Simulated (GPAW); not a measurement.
Planning a run of GPAW 26.7.0 on KBr (Pm-3m). The input:

```python
import json
import numpy as np
from gpaw.mpi import world
from gpaw.response.g0w0 import G0W0

gw = G0W0('full.gpw',
    filename='gw',
    kpts=[0, 7],
    bands=(6, 10),
    ecut=100,
    nbands=150,
    integrate_gamma='WS',
    ppa=True)
gw.calculate()
res = {mode: {k: v for k, v in r.items() if k != 'sigma_eskwn'}
       for mode, r in gw.all_results.items()}

if world.rank == 0:
    with open('result.json', 'w') as f:
        json.dump(res, f, default=lambda x: x.tolist())
```

```sh
mpirun -n 4 gpaw python run.py
```

The stored states that it reads are on a 4×4×4 mesh. The structure is cubic, space group Pm-3m (No. 221). Conventional cell: a = 4.043 Å, b = 4.043 Å, c = 4.043 Å, α = 90.00°, β = 90.00°, γ = 90.00°. K has 8 Br at 3.50 Å nearest. Nearest to Br lie 8 K at 3.50 Å. Farther neighbours and most contacts between anions are not listed.

Estimate wall time and host memory on 4 MPI ranks of Arm Neoverse V2, shared host.

It took 23 s; on shared hardware allow 11 s to 46 s. Peak host memory was 1.0 GiB.

The screening grows as filled bands × empty bands × pairs of k points, times the square of the screening basis for the matrix.

[Paths, hosts, dates, memory and timing lines, banners, echoed tables and standing remarks are left out of the program output.]

[Logs are printed without paths, hosts, clocks, repeated set-up lines and the standing remarks that a program may print on its own settings, such as how far it seeks lower states.]

[Runs of the session that timed out or met a known fault of the program may be left out.]

[Hosts, paths, dates, database ids (printed as entryN), source tags and the programs' standing remarks are cut or masked in the printed files.]
